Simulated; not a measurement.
# Charge state +1 of V_Ca-I_O in CaO (Fm-3m), part 2 of 2

Wanted: the geometry of V_Ca-I_O at charge +1 in CaO (Fm-3m), and the states that it brings. We take a cell of 54 host atoms with 1 site emptied and I put on another atom's site.

Plane-wave PAW DFT, r2SCAN; relaxation and single points of a defect supercell at fixed charge in a uniform background.

So far. Step 2 (Relaxing the atoms, r2SCAN): Among the atoms that came to bonding distance: O32–I28 2.29 Å (from 3.39); O46–I28 2.29 Å (from 3.39).

## (3) Single point

Level of this step: plane-wave PAW DFT, r2SCAN; single point of a charged defect supercell on the structure relaxed with r2SCAN; PAW set soft_1.

The relaxed structure is kept and the sampling changed to a 2×2×2 shifted mesh. This run also reports how far each state near the gap is spread.

The sampling is now a 2×2×2 shifted mesh.

The input, qp1.point/input.yaml:

```yaml
crystal:
  checkpoint: "../qp1.relax_smeared.run"
  host: checkpoint
total_charge: 1
basis:
  ecutwfc: 500
  xc_grid: 2
hamiltonian:
  xc: r2scan
  pseudopotentials: { kind: paw, paw: { folder: soft_1 } }
kpoints:
  mp_grid: { grid: [2, 2, 2], shift: [0.5, 0.5, 0.5] }
scf:
  occupations: { method: fermi_dirac, width: 0.01 }
  max_iter: 80
output:
  forces: true
  eigenvalues: true
  charged_corrections:
    epsilon: 3.85
    static_epsilon: 16.67
    defect_position: [0.583333, 0.583333, 0.416667]
  eigenstates: { localisation: true }
  populations: true
checkpoint:
  read: "../qp1.relax_smeared.run"
  write: "../qp1.point.run"
  compress: false
  write_wavefunctions: false
  write_every: 100000
```

The run is started by

```bash
$ dft run input.yaml --threads 4 --pin off --max-ram 15073MiB --backend cpu --events-out ev --progress --plain --runs-dir out
```

Numbers of over 12 decimals in the logs are rounded to 6 here.

Log:

```text
[...]
crystal.checkpoint: the structure is that of <dir>, a `relax` run, at its step 18: its result, under r2scan at a charge of 1 e; 53 atoms read, 0 with a starting moment; crystal.structure_sha256 for this input is
[...]
Crystal: 53 atoms, lattice volume = 744.345 Å³
Basis set: ecut = 500 eV, 18883 PW (Γ), exchange–correlation on 150×150×150 points (8 copies of the dense FFT grid, shifted against one another)
Bands: 269, of which v1, the nominal top of the filled ones, is band 216 counted from 1 (215 counted from 0)
Symmetry: 1 space group operations
[...]
k-points: 4 of 8 (time reversal used)
[...]
Stability of the state it starts from, as read at its close in the unpolarized treatment: not read negative (Ritz values of 1 − χ₀K, real part plus size of imaginary part, from 1.0 to 1.4, by its mixing steps under no symmetry)
[...]
SCF iter   7: F=-69778.503896 eV  HF=-69778.503896 eV  |F-HF|=3.46e-9  |Δ(HF+E_count)|=   7.80e-9  Δρ=1.32e-6  dr2=1.14e-8  dr2_τ=1.59e-9  ethr=2.31e-11  ⟨swp⟩=19.0  Hψ=6317  notcnv=0
SCF 1 converged in 7 iterations: F = -69778.503896 eV  dr2 = 1.14e-8
[...]
SCF converged after 7 iterations
Free energy (F): -69778.503896 eV
[...]
Internal energy: -69778.503896 eV  (E = F + TS)
E sigma→0 (E₀):  -69778.503896 eV
Fermi energy:    9.402821 eV
[...]
--- Forces (eV/Å), atoms counted from 1 ---
  atom   1  Ca     0.00528474     0.00192928     0.01263174
  atom   2  O     -0.00204014    -0.01072884     0.00220720
  [... 25 atoms left out ...]
  atom  28  I     -0.01507429     0.00331858    -0.00981933
  [... 1 atom left out ...]
  atom  30  O      0.01122243    -0.00024344     0.00252112
  [... 1 atom left out ...]
  atom  32  O     -0.01646468    -0.01782524    -0.00640159
  atom  33  Ca     0.01012350     0.02312116     0.01122238
  atom  34  O     -0.01847801     0.02407274    -0.02272284
  atom  35  Ca     0.00130542    -0.00820113     0.01203977
  [... 8 atoms left out ...]
  atom  44  O      0.00667551    -0.02663216    -0.00218267
  atom  45  Ca     0.01903626     0.00399805     0.01244883
  atom  46  O      0.02446884     0.02722002     0.02861316
  atom  47  Ca    -0.01194216    -0.02915462    -0.00532668
  [... 6 atoms left out ...]
  max |Σ_I F_I| component: 5.57e-2 eV/Å
--- Charged-cell corrections in eV (Makov–Payne, q = +1.000 e, ε = 3.850 of the electrons, 16.670 with the ions) ---
[...]
E_corr1          = +0.595995  (monopole, q²α_M/2εL)
  F Makov-Payne    = n/a  (the rows are of the electrons' constant alone; dft place-levels tells what screens the charge)
[...]
--- Band table (eV) ---
[...]
[... further k-points left out ...]
--- Löwdin populations: 53 sites ---
  site symbol       q [e]
     0     Ca      8.3271
     1      O      7.3623
  [... 25 atoms left out ...]
    27      I     16.5365
  [... 1 atom left out ...]
    29      O      7.3621
  [... 1 atom left out ...]
    31      O      7.1510
    32     Ca      8.3325
    33      O      7.3748
    34     Ca      8.3529
  [... 8 atoms left out ...]
    43      O      7.3748
    44     Ca      8.3528
    45      O      7.1513
    46     Ca      8.3324
  [... 6 atoms left out ...]
  spilling = 0.017940 (of n_electrons = 432.000000)
```

It took 95 s on 4 threads of Arm Neoverse V1, shared host; peak memory 4.7 GiB; 6.2 min of CPU time.

The column dr2 measures how far the density is from self-consistency, as an energy; F and HF (Harris–Foulkes) agree once it is small.

Under r2SCAN at a 2×2×2 shifted mesh the largest force component on this structure is 0.04 eV/Å.

From eigenstates.tsv, first k-point; energies on the run's zero. The participation number counts the atoms that a state is spread over, of 53; bands count from 0.

| spin | band | energy (eV) | occupation | participation | largest share on | share |
| --- | --- | --- | --- | --- | --- | --- |
| both | 210 | 7.344 | 2.00 | 16.9 | O50 | 0.13 |
| both | 211 | 7.432 | 2.00 | 14.7 | O44 | 0.15 |
| both | 212 | 7.517 | 2.00 | 14.8 | O50 | 0.14 |
| both | 213 | 7.552 | 2.00 | 16.8 | O34 | 0.13 |
| both | 214 | 7.863 | 2.00 | 7.3 | O50 | 0.23 |
| both | 215 | 8.733 | 2.00 | 4.6 | O44 | 0.27 |
| both | 216 | 10.081 | 0.00 | 4.2 | I28 | 0.39 |
| both | 217 | 11.751 | 0.00 | 9.5 | Ca29 | 0.23 |
| both | 218 | 12.304 | 0.00 | 42.3 | Ca31 | 0.04 |
| both | 219 | 12.332 | 0.00 | 43.4 | Ca29 | 0.04 |
| both | 220 | 12.386 | 0.00 | 40.8 | Ca43 | 0.04 |

Under r2SCAN at the first k-point of a 2×2×2 shifted mesh, the highest filled state is spread over 5 of 53 atoms, and the lowest empty one, 1.35 eV above it, is spread over 4 of 53 atoms.

Valence electrons by atom (Löwdin), nearest atoms first, with the excess over far atoms of the same element, which can also hold differences between inequivalent host sites (the log counts sites from 0):

| atom | distance from the centre (Å) | electrons | excess |
| --- | --- | --- | --- |
| I28 | 0.65 | 16.536 | - |
| O46 | 2.47 | 7.151 | -0.211 |
| O32 | 2.48 | 7.151 | -0.212 |
| Ca35 | 2.84 | 8.353 | 0.021 |
| Ca45 | 2.85 | 8.353 | 0.021 |
| Ca47 | 2.88 | 8.332 | 0.000 |
| Ca33 | 2.88 | 8.332 | 0.000 |
| O34 | 3.05 | 7.375 | 0.012 |

From the caveats of place-levels on the r2SCAN run of this state at a 2×2×2 shifted mesh, each cut to its opening words:

- charge +1: its alignment with the host at atomic sites is doubtful: the cell is too small to show whether the defect's potential has decayed: take a larger one
- charge +1: the far atoms show a dipole or second moment of the defect's charge, for which the correction takes or leaves out 4.558 eV: further moments aren't read, and [...]

## (4) Results

* charge: +1
* total moment: none, the run has no spin polarisation
* energy over the lowest state of this charge, uncorrected: 0.07 eV
* energy gained in the first finished relaxation of this state as set up: 9.66 eV, from the randomly displaced start
* largest displacement from the ideal sites: 1.85 Å
* atoms nearest to the centre: I 0.65, O 2.47, O 2.48, Ca 2.84, Ca 2.85, Ca 2.88, Ca 2.88 Å
* correction by place-levels, image charge and alignment (r2SCAN): 0.29 eV
* highest filled state at the first k-point: spread over 5 of 53 atoms
* lowest empty state at the first k-point: 1.35 eV above it, spread over 4 of 53 atoms

**Reading.** At charge +1 the cell relaxes by 9.66 eV from its start (a figure that depends in part on that start) in its first finished relaxation; after the last one (r2SCAN) atoms stand up to 1.85 Å from the ideal sites; at the first k-point the highest filled state is spread over 5 of 53 atoms and the lowest empty one lies 1.35 eV above it. place-levels (r2SCAN) holds charge +1 at 2 μB (lowest) and 0 μB (0.07 eV over the lowest), and puts (+1/0) at 0.96 eV (no change of the lowest state) above the valence top, with a gap of 4.20 eV. Another run of this charge, with another spin or start, lies 0.07 eV lower under r2SCAN at a 2×2×2 shifted mesh, a margin that sampling or further relaxation can turn. The energy fell by 9.663 eV from the randomly displaced start; against the sites as typed, I28 ends farthest off, by 1.85 Å, once the mean shift is taken out. Fixed occupations did not converge here, and a width of 0.01 eV did. What this leaves open: r2SCAN makes the gap too small and tends to spread out bound carriers; spin–orbit coupling, which can matter with heavy atoms, is left out.

[Logs are printed without paths, hosts, clocks, repeated set-up lines and the standing remarks that a program may print on its own settings, such as how far it seeks lower states.]

[Hosts, paths, dates, database ids (printed as entryN), source tags and the programs' standing remarks are cut or masked in the printed files.]

[A defect's name tells the site on which it was built; relaxed atoms can leave that site.]

[For some hosts the program warned that the k-mesh of the response run may be too coarse for force constants and the static dielectric constant; such warnings are not shown here.]
